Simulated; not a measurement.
In2Te5 (layers cut from the bulk crystal), computed twice by G0W0.

The cell holds 7 atoms: 5 Te and 2 In. Cell: a = 4.229 Å, b = 8.282 Å, c = 31.500 Å, α = 90.0°, β = 90.0°, γ = 75.6°. It derives from In2Te5. Vacuum lies along c.

```xyz
7
Lattice="4.2285 -0.0116 0.0000 2.0885 8.0145 0.0000 0.0000 0.0000 31.5000" Properties=species:S:1:pos:R:3
Te    4.2527    3.5883   13.6697
Te    2.1407    7.9180   14.0291
In    4.2473    6.1440   14.6206
Te    2.1427    3.1091   15.7500
In    0.0393    0.0750   16.8781
Te    4.2340    6.3157   17.4697
Te    4.2607    2.6184   17.8303
```

The structure was relaxed with PBEsol-D3(BJ). The runs that relaxed it are not among those shown. Spin-orbit coupling is left out unless a run names it.

The first (start PBEsol, 4×2×1 mesh, 857 empty bands, screening to 50 eV, PAW set soft_1 files; 8 threads of Arm Neoverse V1, shared host) gave, on its mesh: starting gap 1.07 eV, G0W0 gap 1.87 eV, mean of 1 + 4πα/V (set by the cell height) 3.28, 14 min.

The second gave: starting gap 1.07 eV, G0W0 gap 1.85 eV, mean of 1 + 4πα/V (set by the cell height) 3.35, 2.7 min.

Q: What was changed in the input? Choose among start, files, mesh, bands and cutoff, frequency model or another key.

Changed: empty bands from 857 to 359 and screening cutoff (eV) from 50.0 to 28. The starting gap stayed, which rules out the functional and points to the GW step. Other changes could give like numbers; this is the one that was made.

Limits: not at the basis limit; coarse mesh for a sheet; no spin-orbit coupling.

[Paths, hosts, dates, memory and timing lines, banners, echoed tables and standing remarks are left out of the program output.]

[Logs are printed without paths, hosts, clocks, repeated set-up lines and the standing remarks that a program may print on its own settings, such as how far it seeks lower states.]

[Runs of the session that timed out or met a known fault of the program may be left out.]

[Cells called generated may have been cut or substituted from an entry of the Crystallography Open Database or the Materials Project.]

[Hosts, paths, dates, database ids (printed as entryN), source tags and the programs' standing remarks are cut or masked in the printed files.]
